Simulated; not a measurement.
# Resistance of the fcc Cu(111) / fcc Pt(111) interface, two mixed layers, 2x2, part 2 of 2

What does intermixing do to the resistance of the fcc Cu(111) / fcc Pt(111) interface, two mixed layers, 2x2? Experiment: current-perpendicular-to-plane resistances of sputtered multilayers at 4.2 K give 2AR = 1.5 ± 0.1 fΩ m² (J. Bass, CPP magnetoresistance of magnetic multilayers: a critical review, arXiv:1511.07387 (2015), Table 10). Those interfaces are textured, rough and intermixed over some layers.

unnamed code; plane-wave DFT, PBE, PAW files; ballistic transport by layer matching (Landauer), zero bias.

So far, transmission per spin nearest the Fermi level: step 2 (transmission: mixed layers, first draw) 2.14.

### 4. Transmission: mixed layers, second draw, draw 5

A second random filling shows the spread between draws.

This step: plane-wave DFT, PBE, PAW files; ballistic transport by layer matching (Landauer), zero bias.

System of this step: fcc Cu(111) / fcc Pt(111) interface, two mixed layers, 2x2. The cell holds 72 atoms: 36 Cu and 36 Pt. Cell: a = 5.329 Å, b = 5.329 Å, c = 39.357 Å, α = 90.0°, β = 90.0°, γ = 120.0°. It derives from Cu and Pt. Regions: Cu, 36 atoms (34 Cu and 2 Pt); Pt, 36 atoms (2 Cu and 34 Pt). The structure's axis is c.

Input file input.yaml:

```yaml
crystal:
  lattice:
    - [5.3292941042, 0.0, 0.0]
    - [-2.6646470521, 4.6153040785, 0.0]
    - [0.0, 0.0, 39.3568880088]
  atoms:
    - { symbol: Cu, position: [0.0, 0.0, 0.025408513] }
    - { symbol: Cu, position: [0.0, 0.5, 0.025408513] }
    - { symbol: Cu, position: [0.5, 0.0, 0.025408513] }
    - { symbol: Cu, position: [0.5, 0.5, 0.025408513] }
    - { symbol: Cu, position: [0.1666666667, 0.3333333333, 0.0742085026] }
    - { symbol: Cu, position: [0.1666666667, 0.8333333333, 0.0742085026] }
    - { symbol: Cu, position: [0.6666666667, 0.3333333333, 0.0742085026] }
    - { symbol: Cu, position: [0.6666666667, 0.8333333333, 0.0742085026] }
    - { symbol: Cu, position: [0.3333333333, 0.1666666667, 0.1230084922] }
    - { symbol: Cu, position: [0.3333333333, 0.6666666667, 0.1230084922] }
    - { symbol: Cu, position: [0.8333333333, 0.1666666667, 0.1230084922] }
    - { symbol: Cu, position: [0.8333333333, 0.6666666667, 0.1230084922] }
    - { symbol: Cu, position: [0.0, 0.0, 0.1718084819] }
    - { symbol: Cu, position: [0.0, 0.5, 0.1718084819] }
    - { symbol: Cu, position: [0.5, 0.0, 0.1718084819] }
    - { symbol: Cu, position: [0.5, 0.5, 0.1718084819] }
    - { symbol: Cu, position: [0.1666666667, 0.3333333333, 0.2206084715] }
    - { symbol: Cu, position: [0.1666666667, 0.8333333333, 0.2206084715] }
    - { symbol: Cu, position: [0.6666666667, 0.3333333333, 0.2206084715] }
    - { symbol: Cu, position: [0.6666666667, 0.8333333333, 0.2206084715] }
    - { symbol: Cu, position: [0.3333333333, 0.1666666667, 0.2694084611] }
    - { symbol: Cu, position: [0.3333333333, 0.6666666667, 0.2694084611] }
    - { symbol: Cu, position: [0.8333333333, 0.1666666667, 0.2694084611] }
    - { symbol: Cu, position: [0.8333333333, 0.6666666667, 0.2694084611] }
    - { symbol: Cu, position: [0.0, 0.0, 0.3182084507] }
    - { symbol: Cu, position: [0.0, 0.5, 0.3182084507] }
    - { symbol: Cu, position: [0.5, 0.0, 0.3182084507] }
    - { symbol: Cu, position: [0.5, 0.5, 0.3182084507] }
    - { symbol: Cu, position: [0.1666666667, 0.3333333333, 0.3670084404] }
    - { symbol: Cu, position: [0.1666666667, 0.8333333333, 0.3670084404] }
    - { symbol: Cu, position: [0.6666666667, 0.3333333333, 0.3670084404] }
    - { symbol: Cu, position: [0.6666666667, 0.8333333333, 0.3670084404] }
    - { symbol: Cu, position: [0.3333333333, 0.1666666667, 0.41580843] }
    - { symbol: Pt, position: [0.3333333333, 0.6666666667, 0.41580843] }
    - { symbol: Pt, position: [0.8333333333, 0.1666666667, 0.41580843] }
    - { symbol: Cu, position: [0.8333333333, 0.6666666667, 0.41580843] }
    - { symbol: Cu, position: [0.0, 0.0, 0.4713639855] }
    - { symbol: Pt, position: [0.0, 0.5, 0.4713639855] }
    - { symbol: Pt, position: [0.5, 0.0, 0.4713639855] }
    - { symbol: Cu, position: [0.5, 0.5, 0.4713639855] }
    - { symbol: Pt, position: [0.1666666667, 0.3333333333, 0.533675107] }
    - { symbol: Pt, position: [0.1666666667, 0.8333333333, 0.533675107] }
    - { symbol: Pt, position: [0.6666666667, 0.3333333333, 0.533675107] }
    - { symbol: Pt, position: [0.6666666667, 0.8333333333, 0.533675107] }
    - { symbol: Pt, position: [0.3333333333, 0.1666666667, 0.5959862285] }
    - { symbol: Pt, position: [0.3333333333, 0.6666666667, 0.5959862285] }
    - { symbol: Pt, position: [0.8333333333, 0.1666666667, 0.5959862285] }
    - { symbol: Pt, position: [0.8333333333, 0.6666666667, 0.5959862285] }
    - { symbol: Pt, position: [0.0, 0.0, 0.65829735] }
    - { symbol: Pt, position: [0.0, 0.5, 0.65829735] }
    - { symbol: Pt, position: [0.5, 0.0, 0.65829735] }
    - { symbol: Pt, position: [0.5, 0.5, 0.65829735] }
    - { symbol: Pt, position: [0.1666666667, 0.3333333333, 0.7206084715] }
    - { symbol: Pt, position: [0.1666666667, 0.8333333333, 0.7206084715] }
    - { symbol: Pt, position: [0.6666666667, 0.3333333333, 0.7206084715] }
    - { symbol: Pt, position: [0.6666666667, 0.8333333333, 0.7206084715] }
    - { symbol: Pt, position: [0.3333333333, 0.1666666667, 0.782919593] }
    - { symbol: Pt, position: [0.3333333333, 0.6666666667, 0.782919593] }
    - { symbol: Pt, position: [0.8333333333, 0.1666666667, 0.782919593] }
    - { symbol: Pt, position: [0.8333333333, 0.6666666667, 0.782919593] }
    - { symbol: Pt, position: [0.0, 0.0, 0.8452307145] }
    - { symbol: Pt, position: [0.0, 0.5, 0.8452307145] }
    - { symbol: Pt, position: [0.5, 0.0, 0.8452307145] }
    - { symbol: Pt, position: [0.5, 0.5, 0.8452307145] }
    - { symbol: Pt, position: [0.1666666667, 0.3333333333, 0.9075418359] }
    - { symbol: Pt, position: [0.1666666667, 0.8333333333, 0.9075418359] }
    - { symbol: Pt, position: [0.6666666667, 0.3333333333, 0.9075418359] }
    - { symbol: Pt, position: [0.6666666667, 0.8333333333, 0.9075418359] }
    - { symbol: Pt, position: [0.3333333333, 0.1666666667, 0.9698529574] }
    - { symbol: Pt, position: [0.3333333333, 0.6666666667, 0.9698529574] }
    - { symbol: Pt, position: [0.8333333333, 0.1666666667, 0.9698529574] }
    - { symbol: Pt, position: [0.8333333333, 0.6666666667, 0.9698529574] }
kpoints:
  mp_grid: { grid: [5, 5, 1] }
hamiltonian:
  xc: pbe
scf:
  occupations: { method: fermi_dirac, width: 0.1 }
output:
  transmission:
    leads: [[12, 16], [52, 56]]
    kmesh: [16, 16]
    e_range: [-0.06, 0.06]
    de: 0.04
  write_potential: true
  write_density: true
  volumetric_format: npy
```

Launch:

```
dft run input.yaml --threads 4 --pin off --max-ram 15360MiB --backend cpu --events-out ev --progress --plain --runs-dir out
```

Numbers of over 12 decimals in the logs are rounded to 6 here.

Output:

```text
[...]
Crystal: 72 atoms, lattice volume = 968.034 Å³
Basis set: ecut = 420 eV, 18869 PW (Γ)
Bands: 800, of which v1, the nominal top of the filled ones, is band 666 counted from 1 (665 counted from 0)
Symmetry: 4 space group operations
[...]
k-points: 9 of 25 (time reversal used)
[...]
SCF iter   1: F=—  HF=-689332.669295 eV  |F-HF|=—  |Δ(HF+E_count)|=         —  Δρ=1.01e-2  dr2=2.02e1  ethr=1.77e-3  ⟨swp⟩=5.2  Hψ=23988  notcnv=0  defer=570
[...]
SCF iter  13: F=-689332.416238 eV  HF=-689332.416239 eV  |F-HF|=8.38e-8  |Δ(HF+E_count)|=   1.05e-9  Δρ=1.15e-6  dr2=8.33e-8  ethr=7.51e-12  ⟨swp⟩=8.1  Hψ=25734  notcnv=0
SCF 1 converged in 13 iterations: F = -689332.416238 eV  dr2 = 8.33e-8
[...]
transmission: 270 of 2628 steps passed
transmission: 526 of 2628 steps passed
[...]
transmission: 2628 of 2628 steps passed
SCF converged after 13 iterations
Free energy (F): -689332.416238 eV
[...]
Internal energy: -689330.554013 eV  (E = F + TS)
E sigma→0 (E₀):  -689331.485126 eV
Entropy (-TS):   -1.862225 eV (-25.864 meV/atom)
Fermi energy:    20.449362 eV
[...]
--- Band table (eV; the first three rows and the last of 9) ---
  k-point 0: bands = [... 662 lower, 21.0818, 21.0962, 21.0964, 21.0968, 21.1163, 21.1209, 21.1218, 21.1424, ... 130 higher]
  k-point 1: bands = [... 662 lower, 20.5124, 20.5372, 20.5403, 20.5507, 20.5689, 20.6059, 20.6115, 20.6339, ... 130 higher]
  k-point 2: bands = [... 662 lower, 20.1647, 20.1977, 20.2894, 20.3089, 20.3110, 20.3307, 20.4089, 20.4295, ... 130 higher]
  k-point 8: bands = [... 662 lower, 20.1646, 20.2814, 20.3056, 20.3105, 20.3202, 20.4083, 20.4439, 20.4701, ... 130 higher]
--- Transmission ---
  basis      : 211 plane waves across, 36 finite elements along
  points     : 73, standing for a mesh of 16 x 16
[...]
channels       : 3.507812e0 a spin
[...]
channels       : 4.265625e0 a spin
[...]
junction   : crystal 0 to crystal 1, 8.42 to 27.83 Å
    transmission   : 2.150041e0 a spin
[...]
```

Run time: 23 min. Hardware: 4 threads of Arm Neoverse V1, shared host; peak memory 8.2 GiB.

This step gave:

```
free energy                                    : -689332.4162 eV
energy at zero smearing                        : -689331.4851 eV
Fermi energy                                   : 20.45 eV
transmission per spin nearest the Fermi level  : 2.150
open channels per spin nearest the Fermi level : 3.508
step of the lead's potential                   : 16.6 meV
step of the upper lead's potential             : 4.7 meV
```

Per spin. The transmission, zone mean by energy, zero at the Fermi level:

```tsv
energy (eV)	transmission, zone mean
-0.0600	2.14
-0.0200	2.15
0.0200	2.19
0.0600	2.21
```

Over the solved energies the transmission per spin lies between 2.14 and 2.21, out of 3.51 channels of the lead on average (up to 3.51).

### 5. Resistance: mixed layers, second draw

This step: plane-wave DFT, PBE, PAW files; ballistic transport by layer matching (Landauer), zero bias; specific resistance of one interface, 1/T less the mean of the leads' 1/N.

This step gave:

```
area resistance                                           : 0.6354 fΩ m²
T over the leads' mean channel count                      : 0.5602
twice the interface resistance (2AR, or 2AR* for magnets) : 1.271 fΩ m²
```

Twice the interface resistance is 1.27 fΩ m² here, against 1.30 in the first run; 56.0 % of the two leads' mean channel count pass, 55.4 % before.

### 6. What came out

| Quantity | Value |
| --- | --- |
| 2AR, mixed layers, first draw | 1.30 fΩ m² |
| 2AR, mixed layers, second draw | 1.27 fΩ m² |
| twice the interface resistance (2AR, or 2AR* for magnets), measured | 1.5 fΩ m² at 4.2 K (measured, sputtered multilayers; J. Bass, CPP magnetoresistance of magnetic multilayers: a critical review, arXiv:1511.07387 (2015), Table 10) |

What this shows: One interface gives 2AR = 1.30 fΩ m² (mixed layers, first draw). The misfit of 8.1 % is shared out in plane at constant volume, which leaves both metals far from their own cubic or hexagonal shape; the values belong to these strained forms. The two draws give 1.3 and 1.3 fΩ m². Against the measured 1.5 fΩ m², mixed layers, first draw gives 1.30, a ratio of 0.87: good agreement. The formula assumes diffuse scattering between interfaces; layers sit on ideal sites at each metal's own atomic volume. Spin-orbit coupling is left out, which matters for Pt.

[Logs are printed without paths, hosts, clocks, repeated set-up lines and the standing remarks that a program may print on its own settings, such as how far it seeks lower states.]

[Hosts, paths, dates, database ids (printed as entryN), source tags and the programs' standing remarks are cut or masked in the printed files.]
